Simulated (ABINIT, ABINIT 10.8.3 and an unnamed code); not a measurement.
# Excitons of CaO (Lime): kernels and approximations

Aim: follow the lowest exciton of CaO (Lime) as the mesh is refined.

Method: PBE and many-body steps on it, plane waves, in ABINIT 10.8.3 and the unnamed code.

## 1. Set-up

Symmetry: Fm-3m, No. 225, cubic system. The conventional cell has a = 4.813 Å, b = 4.813 Å, c = 4.813 Å, α = 90.00°, β = 90.00°, γ = 90.00°. Ca has 6 O at 2.41 Å nearest. Nearest to O lie 6 Ca at 2.41 Å. Farther neighbours and most contacts between anions are not listed.

The cell and positions come from the Crystallography Open Database and are kept as given unless a step says otherwise.

## 2. Empty states on the mesh, 6×6×6 mesh, 168 bands

This step: ABINIT 10.8.3; DFT, PBE, plane waves, norm-conserving pseudopotentials.

The sums over transitions need many empty states on a uniform mesh; this step solves for them.

run.abi

```
acell 3*1.0 Angstrom
rprim 
  -0.000000000000 2.406500000000 2.406500000000
  2.406500000000 -0.000000000000 2.406500000000
  2.406500000000 2.406500000000 -0.000000000000
ntypat 2
znucl 20 8
natom 2
typat 1 2
xred 
  0.000000000000 0.000000000000 0.000000000000
  0.500000000000 0.500000000000 0.500000000000
pp_dirpath "pseudos"
pseudos "Ca.upf, O.upf"
ecut 36
ngkpt 6 6 6
nshiftk 1
shiftk 0 0 0
kptopt 1
chksymbreak 0
irdden 1
istwfk *1
nband 168
prtvol 0
optdriver 6
gwr_task "HDIAGO"
paral_kgb 0
occopt 1
indata_prefix "in"
outdata_prefix "out"
tmpdata_prefix "tmp"
```

The run is started by

```
OMP_NUM_THREADS=1 mpirun -n 8 abinit run.abi > log
```

The log of the run:

```text
.Version 10.8.3 of ABINIT. v10.8.2 released Aug 2026.

 Symmetries : space group Fm -3 m (#225); Bravais cF (face-center cubic)
[... echo of the input left out ...]
== DATASET  1 ==================================================================
-   mpi_nproc: 8, omp_nthreads: 1 (-1 if OMP is not activated)

--- !DatasetInfo
iteration_state: {dtset: 1, }
dimensions: {natom: 2, nkpt: 16, mband: 168, nsppol: 1, nspinor: 1, nspden: 1, mpw: 1964, }
cutoff_energies: {ecut:  36.0, pawecutdg:  -1.0, }
[...]
Indirect band gap semiconductor
 Fundamental gap:     3.662 (eV)
   VBM:     5.064 (eV) at k: [ 0.0000E+00,  0.0000E+00,  0.0000E+00]
   CBM:     8.727 (eV) at k: [ 5.0000E-01,  5.0000E-01,  0.0000E+00]
 Direct gap:         4.037 (eV) at k: [ 5.0000E-01,  5.0000E-01,  0.0000E+00]

== END DATASET(S) ==============================================================
================================================================================

 -outvars: echo values of variables after computation  --------
           etotal      0.0000000000E+00
            nband         168
             nkpt          16
          spgroup         225
 [... the other variables as echoed above ...]

 Calculation completed.
```

The job ended after 28 s (8 MPI ranks of Arm Neoverse N1, shared host; peak memory 2.1 GiB; 3.7 min of CPU time).

This step gave:

```
gap                                                           : 3.662 eV
k of the valence top                                          : 0, 0, 0
k of the conduction bottom                                    : 0.5, 0.5, 0
least direct gap                                              : 4.037 eV
k points computed                                             : 16
lowest point of the top converged band, above the valence top : 164.3910 eV
```

On this mesh the gap is 3.662 eV.

The density comes from a self-consistent run that is not shown.

## 3. Screening, 6×6×6 mesh, 160 bands, screening to 239.5 eV

The RPA dielectric matrix is built and inverted for each q.

This step: RPA screening on PBE, plane waves, norm-conserving pseudopotentials.

run.abi, as its differences from that of step 2:

```diff
@@ -20,10 +20,11 @@
 chksymbreak 0
-irdden 1
 istwfk *1
-nband 168
-prtvol 0
-optdriver 6
-gwr_task "HDIAGO"
-paral_kgb 0
 occopt 1
+irdwfk 1
+optdriver 3
+nband 160
+ecuteps 8.8
+inclvkb 2
+awtr 1
+symchi 1
 indata_prefix "in"
```

The log of the run:

```text
.Version 10.8.3 of ABINIT. v10.8.2 released Aug 2026.

 Symmetries : space group Fm -3 m (#225); Bravais cF (face-center cubic)
[... echo of the input left out ...]
== DATASET  1 ==================================================================
-   mpi_nproc: 8, omp_nthreads: 1 (-1 if OMP is not activated)

--- !DatasetInfo
iteration_state: {dtset: 1, }
dimensions: {natom: 2, nkpt: 16, mband: 160, nsppol: 1, nspinor: 1, nspden: 1, mpw: 1964, }
cutoff_energies: {ecut:  36.0, pawecutdg:  -1.0, }
[...]
--------------------------------------------------------------------------------
[... chi0 elements left out ...]
 For q-point:  0.000010 0.000020 0.000030
  dielectric constant =   3.5669
  dielectric constant without local fields =   3.9233

  Average fulfillment of the sum rule on Im[epsilon] for q-point    1 :     81.51  [%]
[... wings left out ...]
  q-point number  2        q = ( 0.166667, 0.000000, 0.000000) [r.l.u.]
--------------------------------------------------------------------------------
[... chi0 elements left out ...]
  Average fulfillment of the sum rule on Im[epsilon] for q-point    2 :     87.37  [%]

 [... 14 further q-points ...]
```

Run time: 3.1 min. Hardware: 8 MPI ranks; peak memory 1.7 GiB; 25 min of CPU time.

Numbers from this step:

```yaml
eps_infinity_with_local_fields_on_this_mesh_along_the_program_s_q_direction: 3.567
the_same_without_local_fields: 3.923
plasma_frequency: 28.13 eV
plane_waves_in_the_screening_matrix: 259
```

Local fields lower ε∞ by 9 %.

## 4. Self-energy, 6×6×6 mesh, 160 bands, screening to 239.5 eV

The self-energy is evaluated for the states that the input lists, and the levels follow from it, in one-shot runs by the linearised quasiparticle equation.

This step: G0W0 on PBE, plane waves, norm-conserving pseudopotentials.

run.abi, as its differences from that of step 3:

```diff
@@ -23,8 +23,17 @@
 irdwfk 1
-optdriver 3
+optdriver 4
 nband 160
+gwcalctyp 0
+ecutsigx 36
+symsigma 1
+nkptgw 2
+kptgw 
+  0.0000000000 0.0000000000 0.0000000000
+  0.5000000000 0.5000000000 0.0000000000
+bdgw 
+  6 12
+  7 10
 ecuteps 8.8
-inclvkb 2
-awtr 1
-symchi 1
+irdscr 1
+ppmodel 1
 indata_prefix "in"
```

The log of the run:

```text
.Version 10.8.3 of ABINIT. v10.8.2 released Aug 2026.

 Symmetries : space group Fm -3 m (#225); Bravais cF (face-center cubic)
[... echo of the input left out ...]
== DATASET  1 ==================================================================
-   mpi_nproc: 8, omp_nthreads: 1 (-1 if OMP is not activated)

--- !DatasetInfo
iteration_state: {dtset: 1, }
dimensions: {natom: 2, nkpt: 16, mband: 160, nsppol: 1, nspinor: 1, nspden: 1, mpw: 1964, }
cutoff_energies: {ecut:  36.0, pawecutdg:  -1.0, }
[...]
Band     E0 <VxcDFT>   SigX SigC(E0)      Z dSigC/dE  Sig(E)    E-E0       E
[...]
9   8.727 -11.430  -5.899  -4.196   0.850  -0.176 -10.295   1.134   9.861
       10  13.087 -16.112  -8.832  -4.890   0.833  -0.201 -14.121   1.991  15.078

== END DATASET(S) ==============================================================
================================================================================

 -outvars: echo values of variables after computation  --------
           etotal      0.0000000000E+00
            nband         160
             nkpt          16
          spgroup         225
 [... the other variables as echoed above ...]

 Calculation completed.
```

It took 30 s on 8 MPI ranks; peak memory 2 GiB.

This step gave:

| Quantity | Value |
| --- | --- |
| G0W0 gap on the points computed | 5.835 eV |
| starting gap on the mesh | 3.662 eV |
| k of the valence top | 0, 0, 0 |
| k of the conduction bottom | 0.5, 0.5, 0 |
| least direct G0W0 gap on the computed points | 6.24 eV |

The gap on the mesh goes from 3.66 eV to 5.84 eV, a correction of +2.17 eV.

The gap opens by 2.173 eV; the next steps shift the empty bands rigidly by 2.173 eV.

## 5. Excitons

Optical absorption needs the electron-hole interaction, solved here in a basis of vertical transitions on the mesh.

This step: Bethe-Salpeter equation on PBE with a scissors shift, plane waves, norm-conserving pseudopotentials.

run.abi, as its differences from that of step 4:

```diff
@@ -23,17 +23,17 @@
 irdwfk 1
-optdriver 4
-nband 160
-gwcalctyp 0
-ecutsigx 36
-symsigma 1
-nkptgw 2
-kptgw 
-  0.0000000000 0.0000000000 0.0000000000
-  0.5000000000 0.5000000000 0.0000000000
-bdgw 
-  6 12
-  7 10
-ecuteps 8.8
+optdriver 99
+bs_calctype 1
+mbpt_sciss 2.173 eV
+bs_loband 6
+nband 11
+bs_exchange_term 1
+bs_coulomb_term 11
+bs_coupling 0
+bs_algorithm 1
+bs_freq_mesh 0 12 0.1 eV
+zcut 0.15 eV
+ecuteps 4
+ecutwfn 18
+inclvkb 2
 irdscr 1
-ppmodel 1
 indata_prefix "in"
```

The log of the run:

```text
.Version 10.8.3 of ABINIT. v10.8.2 released Aug 2026.

 Symmetries : space group Fm -3 m (#225); Bravais cF (face-center cubic)
[... echo of the input left out ...]
== DATASET  1 ==================================================================
-   mpi_nproc: 8, omp_nthreads: 1 (-1 if OMP is not activated)

--- !DatasetInfo
iteration_state: {dtset: 1, }
dimensions: {natom: 2, nkpt: 16, mband: 11, nsppol: 1, nspinor: 1, nspden: 1, mpw: 701, }
cutoff_energies: {ecut:  18.0, pawecutdg:  -1.0, }
electrons: {nelect:   1.60000000E+01, charge:   0.00000000E+00, occopt:   1.00000000E+00, tsmear:   1.00000000E-02, }

 Exciton: Calculation of dielectric properties by solving the Bethe-Salpeter equation
 in frequency domain and reciprocal space on a transitions basis set.
 Based on a program developed by L. Reining, V. Olevano, F. Sottile,
 S. Albrecht, and G. Onida. Incorporated in ABINIT by M. Giantomassi.

.Using double precision arithmetic ; gwpc =  8

[... cell and pseudopotentials left out ...]
--------------------------------------------------------------------------------

 ==== K-mesh for the wavefunctions ====
 Number of points in the irreducible wedge :    16
[... list of points left out ...]
 Together with 48 symmetry operations and time-reversal symmetry
 yields   216 points in the full Brillouin Zone.

 ==== Q-mesh for the screening function ====
 Number of points in the irreducible wedge :    16
[... list of points left out ...]
 Together with 48 symmetry operations and time-reversal symmetry
 yields   216 points in the full Brillouin Zone.

 vcoul_init : cutoff-mode = AUXILIARY_FUNCTION
 q-points for optical limit:   1
     1)      0.000010    0.000020    0.000030
 setmesh: FFT mesh size selected  =    18x   18x   18
          total number of points  =         5832

 ==== Fundamental parameters for the solution of the Bethe-Salpeter equation: ====
 Algorithm: Direct diagonalization.
 Dimension of the v, W matrices,  npweps  = 65
 Cutoff for the wavefunctions,    npwwfn  = 701
 Number of k-points in the IBZ,   nkibz   = 16
 Highest empty band included,     nband   = 11
 === Spin UP ===
 Number of resonant transitions          1944
 Lowest occupied state                   6
 Highest occupied state                  8
 Lowest unoccupied state                 9
 Highest unoccupied state                11
 Minimum frequency [eV]           Emin    =   0.00
 Maximum frequency [eV]           Emax    =  12.00
 Frequency step [eV]              dE      =   0.10
 Lorentzian broadening [eV]       eta     =   0.15
 RPA L0 with KS energies and KS wavefunctions
 Scissors operator energy [eV] =          2.17
 Local fields effects (v term) included
 Excitonic effects (W term) included
 Full W_GG' included
 W is read from an external SCR file
 Resonant-only calculation (Hermitian case)

 Calculating epsilon_Macro(q-->0,w), along the following directions:
 q = (  0.835746  0.000000  0.000000) [r.l.u.]
 q = (  0.000000  0.835746  0.000000) [r.l.u.]
 q = (  0.000000  0.000000  0.835746) [r.l.u.]
 q = (  0.000000  0.723777  0.723777) [r.l.u.]
 q = (  0.723777  0.000000  0.723777) [r.l.u.]
 q = (  0.723777  0.723777  0.000000) [r.l.u.]
 Number of electrons calculated from density =   15.9898; Expected =   16.0000
 average of density, n =  0.085008
 r_s =    1.4109
 omega_plasma =   28.1245 [eV]

. Writing resonant excitonic Hamiltonian on file out_BSR; file size=   0.03 [Gb].
 Direct diagonalization of the resonant excitonic Hamiltonian, Matrix size= 1944
. Using LAPACK sequential version.
 Excitonic eigenvalues in eV up to n=   32
   5.53366   5.53532   5.53579   5.53730   5.57480   5.57577   5.97746   5.97942
   5.99655   5.99902   6.00032   6.00203   6.04484   6.04494   6.04583   6.05172
   6.05234   6.05246   6.22165   6.22193   6.22198   6.45616   6.45866   6.50245
   6.53470   6.53921   6.54366   6.56710   6.56830   6.57059   6.60828   6.61105

 First excitonic eigenvalue=    5.53 [eV]
 Last  excitonic eigenvalue=   13.48 [eV]

 GW  direct gap       6.21  0.00 [eV]
 EXC direct gap       5.53  0.00 [eV]
 EXC binding energy   0.68  0.00 [eV]

 Excitonic eigenvalues up to the GW energy gap [eV]
  1 (  5.53  0.00)
  2 (  5.54  0.00)
  3 (  5.54  0.00)
  4 (  5.54  0.00)
  5 (  5.57  0.00)
  6 (  5.58  0.00)
[...]
16 (  6.05  0.00)
 17 (  6.05  0.00)
 18 (  6.05  0.00)

 Macroscopic dielectric function:
 omega [eV] <KS_RPA_nlf>  <GW_RPA_nlf>  <BSE>
   0.0000   2.6730   0.0000   2.2649   0.0000   2.4963   0.0000
   0.1000   2.6734   0.0012   2.2651   0.0005   2.4966   0.0008
   0.2000   2.6746   0.0024   2.2656   0.0010   2.4974   0.0016
   0.3000   2.6766   0.0037   2.2664   0.0015   2.4988   0.0025
   0.4000   2.6794   0.0049   2.2675   0.0019   2.5007   0.0033
   0.5000   2.6831   0.0062   2.2690   0.0024   2.5032   0.0042
   0.6000   2.6876   0.0074   2.2708   0.0029   2.5062   0.0050
   0.7000   2.6930   0.0088   2.2729   0.0034   2.5099   0.0059
   0.8000   2.6993   0.0101   2.2753   0.0039   2.5141   0.0068
   0.9000   2.7065   0.0115   2.2781   0.0045   2.5189   0.0077

 Writing KS-RPA macroscopic dielectric function without local fields to file: out_RPA_NLF_MDF
 Writing GW-RPA macroscopic dielectric function without local fields to file: out_GW_NLF_MDF
 Writing EXC Macroscopic dielectric function to file: out_EXC_MDF

== END DATASET(S) ==============================================================
================================================================================

 -outvars: echo values of variables after computation  --------
           etotal      0.0000000000E+00
            nband          11
             nkpt          16
          spgroup         225
 [... the other variables as echoed above ...]

 Calculation completed.
```

It took 95 s on 8 MPI ranks; peak memory 0.61 GiB; 13 min of CPU time.

This step gave:

| Quantity | Value |
| --- | --- |
| direct gap of the transition levels | 6.209 eV |
| transitions in the window | 1944 |
| first strong exciton (over a fiftieth of the strongest listed) | 5.534 eV |
| lowest state | 5.534 eV |
| binding of the lowest state below the direct gap | 0.6758 eV |
| Coulomb term of one mesh cell | 0.6302 eV |

The binding is 1.1 times the screened Coulomb term of one mesh cell (0.63 eV), so it is not shown settled.

The lowest state lies at 5.534 eV, 0.676 eV under the direct gap.

Lines within 3 meV are set at the lowest of them, and the highest group, which the list may cut short, is left out. Lines of the exciton spectrum (strongest = 100):

| position (eV) | lines merged | oscillator strength, relative |
| --- | --- | --- |
| 5.534 | 4 | 83 |
| 5.575 | 2 | 23 |
| 5.978 | 2 | 45 |
| 5.997 | 4 | 100 |
| 6.045 | 3 | 1.9 |

Mean over the three Cartesian directions of q; broadening 0.15 eV; transition window only. Limits: finite bands, cutoff and mesh; exciton not shown settled in the k mesh. Table of ε₂ by photon energy; read off at these points:

| photon energy (eV) | BSE | no electron-hole interaction | Kohn-Sham, no shift |
| --- | --- | --- | --- |
| 0.00 | 0 | 0 | 0 |
| 0.30 | 0.00247 | 0.00147 | 0.00367 |
| 0.60 | 0.005 | 0.0029 | 0.00747 |
| 1.00 | 0.0086 | 0.005 | 0.0129 |
| 1.30 | 0.0115 | 0.0066 | 0.0176 |
| 1.60 | 0.0147 | 0.00837 | 0.0230 |
| 1.90 | 0.0184 | 0.0103 | 0.0295 |
| 2.30 | 0.0241 | 0.0131 | 0.0409 |
| 2.60 | 0.0294 | 0.0156 | 0.053 |
| 2.90 | 0.0359 | 0.0184 | 0.0707 |
| 3.20 | 0.0440 | 0.0216 | 0.100 |
| 3.50 | 0.0547 | 0.0256 | 0.162 |
| 3.90 | 0.0754 | 0.0322 | 0.620 |
| 4.20 | 0.0997 | 0.0387 | 0.786 |
| 4.50 | 0.139 | 0.0474 | 1.73 |
| 4.80 | 0.215 | 0.0594 | 1.35 |
| 5.10 | 0.413 | 0.0774 | 2.74 |
| 5.50 | 2.33 | 0.124 | 1.88 |
| 5.80 | 2.01 | 0.220 | 3.34 |
| 6.00 | 3.88 | 0.437 | 4.91 |
| 6.10 | 3.43 | 0.716 | 5.09 |
| 6.40 | 2.69 | 0.778 | 2.42 |
| 6.60 | 3.99 | 1.37 | 1.53 |
| 6.80 | 3.07 | 1.56 | 1.53 |
| 7.10 | 4.70 | 1.61 | 3.29 |
| 7.30 | 6.99 | 2.66 | 4.02 |
| 7.40 | 4.96 | 2.08 | 3.70 |
| 7.70 | 2.10 | 1.95 | 5.18 |
| 8.00 | 1.53 | 3.63 | 2.63 |
| 8.40 | 3.08 | 3.85 | 3.68 |
| 8.70 | 5.04 | 1.77 | 3.97 |
| 9.00 | 3.40 | 1.63 | 3.94 |
| 9.30 | 1.91 | 3.50 | 2.88 |
| 9.60 | 1.90 | 3.78 | 3.02 |
| 10.00 | 2.03 | 4.16 | 1.09 |
| 10.30 | 2.73 | 2.66 | 0.915 |
| 10.40 | 2.99 | 3.49 | 0.693 |
| 10.60 | 2.81 | 3.63 | 0.354 |
| 10.90 | 1.70 | 3.99 | 0.205 |
| 11.30 | 1.71 | 4.11 | 0.110 |
| 11.60 | 0.661 | 2.40 | 0.0825 |
| 11.90 | 0.489 | 3.12 | 0.0652 |

## 6. Triplet (no exchange term)

run.abi, as its differences from that of step 5:

```diff
@@ -28,3 +28,3 @@
 nband 11
-bs_exchange_term 1
+bs_exchange_term 0
 bs_coulomb_term 11
@@ -32,3 +32,3 @@
 bs_algorithm 1
-bs_freq_mesh 0 12 0.1 eV
+bs_freq_mesh 0 10 0.1 eV
 zcut 0.15 eV
```

The log of the run:

```text
.Version 10.8.3 of ABINIT. v10.8.2 released Aug 2026.

 Symmetries : space group Fm -3 m (#225); Bravais cF (face-center cubic)
[... echo of the input left out ...]
== DATASET  1 ==================================================================
-   mpi_nproc: 8, omp_nthreads: 1 (-1 if OMP is not activated)

--- !DatasetInfo
iteration_state: {dtset: 1, }
dimensions: {natom: 2, nkpt: 16, mband: 11, nsppol: 1, nspinor: 1, nspden: 1, mpw: 701, }
cutoff_energies: {ecut:  18.0, pawecutdg:  -1.0, }
electrons: {nelect:   1.60000000E+01, charge:   0.00000000E+00, occopt:   1.00000000E+00, tsmear:   1.00000000E-02, }

 Exciton: Calculation of dielectric properties by solving the Bethe-Salpeter equation
 in frequency domain and reciprocal space on a transitions basis set.
 Based on a program developed by L. Reining, V. Olevano, F. Sottile,
 S. Albrecht, and G. Onida. Incorporated in ABINIT by M. Giantomassi.

.Using double precision arithmetic ; gwpc =  8

[... cell and pseudopotentials left out ...]
--------------------------------------------------------------------------------

 ==== K-mesh for the wavefunctions ====
 Number of points in the irreducible wedge :    16
[... list of points left out ...]
 Together with 48 symmetry operations and time-reversal symmetry
 yields   216 points in the full Brillouin Zone.

 ==== Q-mesh for the screening function ====
 Number of points in the irreducible wedge :    16
[... list of points left out ...]
 Together with 48 symmetry operations and time-reversal symmetry
 yields   216 points in the full Brillouin Zone.

 vcoul_init : cutoff-mode = AUXILIARY_FUNCTION
 q-points for optical limit:   1
     1)      0.000010    0.000020    0.000030
 setmesh: FFT mesh size selected  =    18x   18x   18
[...]
average of density, n =  0.085008
 r_s =    1.4109
 omega_plasma =   28.1245 [eV]

. Writing resonant excitonic Hamiltonian on file out_BSR; file size=   0.03 [Gb].
 Direct diagonalization of the resonant excitonic Hamiltonian, Matrix size= 1944
. Using LAPACK sequential version.
 Excitonic eigenvalues in eV up to n=   32
   5.52334   5.52705   5.52827   5.53202   5.57158   5.57266   5.96521   5.96733
   5.98591   5.99002   5.99197   5.99449   6.04423   6.04431   6.04474   6.05170
   6.05223   6.05236   6.20822   6.20867   6.20874   6.44374   6.45611   6.50050
   6.52381   6.52821   6.53439   6.55555   6.56148   6.56305   6.60367   6.60675

 First excitonic eigenvalue=    5.52 [eV]
 Last  excitonic eigenvalue=   12.52 [eV]

 GW  direct gap       6.21  0.00 [eV]
 EXC direct gap       5.52  0.00 [eV]
 EXC binding energy   0.69  0.00 [eV]

 Excitonic eigenvalues up to the GW energy gap [eV]
  1 (  5.52  0.00)
  2 (  5.53  0.00)
  3 (  5.53  0.00)
[...]
20 (  6.21  0.00)
 21 (  6.21  0.00)

 Macroscopic dielectric function:
 omega [eV] <KS_RPA_nlf>  <GW_RPA_nlf>  <BSE>
   0.0000   2.6730   0.0000   2.2649   0.0000   2.5260   0.0000
   0.1000   2.6734   0.0012   2.2651   0.0005   2.5263   0.0009
   0.2000   2.6746   0.0024   2.2656   0.0010   2.5272   0.0017
[...]
0.8000   2.6993   0.0101   2.2753   0.0039   2.5449   0.0072
   0.9000   2.7065   0.0115   2.2781   0.0045   2.5500   0.0081

 Writing KS-RPA macroscopic dielectric function without local fields to file: out_RPA_NLF_MDF
 Writing GW-RPA macroscopic dielectric function without local fields to file: out_GW_NLF_MDF
 Writing EXC Macroscopic dielectric function to file: out_EXC_MDF

== END DATASET(S) ==============================================================
================================================================================

 -outvars: echo values of variables after computation  --------
           etotal      0.0000000000E+00
            nband          11
             nkpt          16
          spgroup         225
 [... the other variables as echoed above ...]

 Calculation completed.
```

The job ended after 93 s (8 MPI ranks; peak memory 0.61 GiB; 12 min of CPU time).

The lowest triplet lies at 5.523 eV; without spin-orbit coupling triplets are dark, so no spectrum is read.

(Continued in part 2 of 3.)

[Paths, hosts, dates, memory and timing lines, banners, echoed tables and standing remarks are left out of the program output.]

[Logs are printed without paths, hosts, clocks, repeated set-up lines and the standing remarks that a program may print on its own settings, such as how far it seeks lower states.]

[Runs of the session that timed out or met a known fault of the program may be left out.]

[Hosts, paths, dates, database ids (printed as entryN), source tags and the programs' standing remarks are cut or masked in the printed files.]

[G0W0 gaps are taken among the corrected bands and points alone; a level outside them can change the order at an edge.]

[Where the unnamed code stands beside ABINIT at settings called matched, ABINIT's density can come from a denser mesh and the files from another edition; pairs whose starting gaps differed by over 0.03 eV were left out, so agreement reads better than it is.]
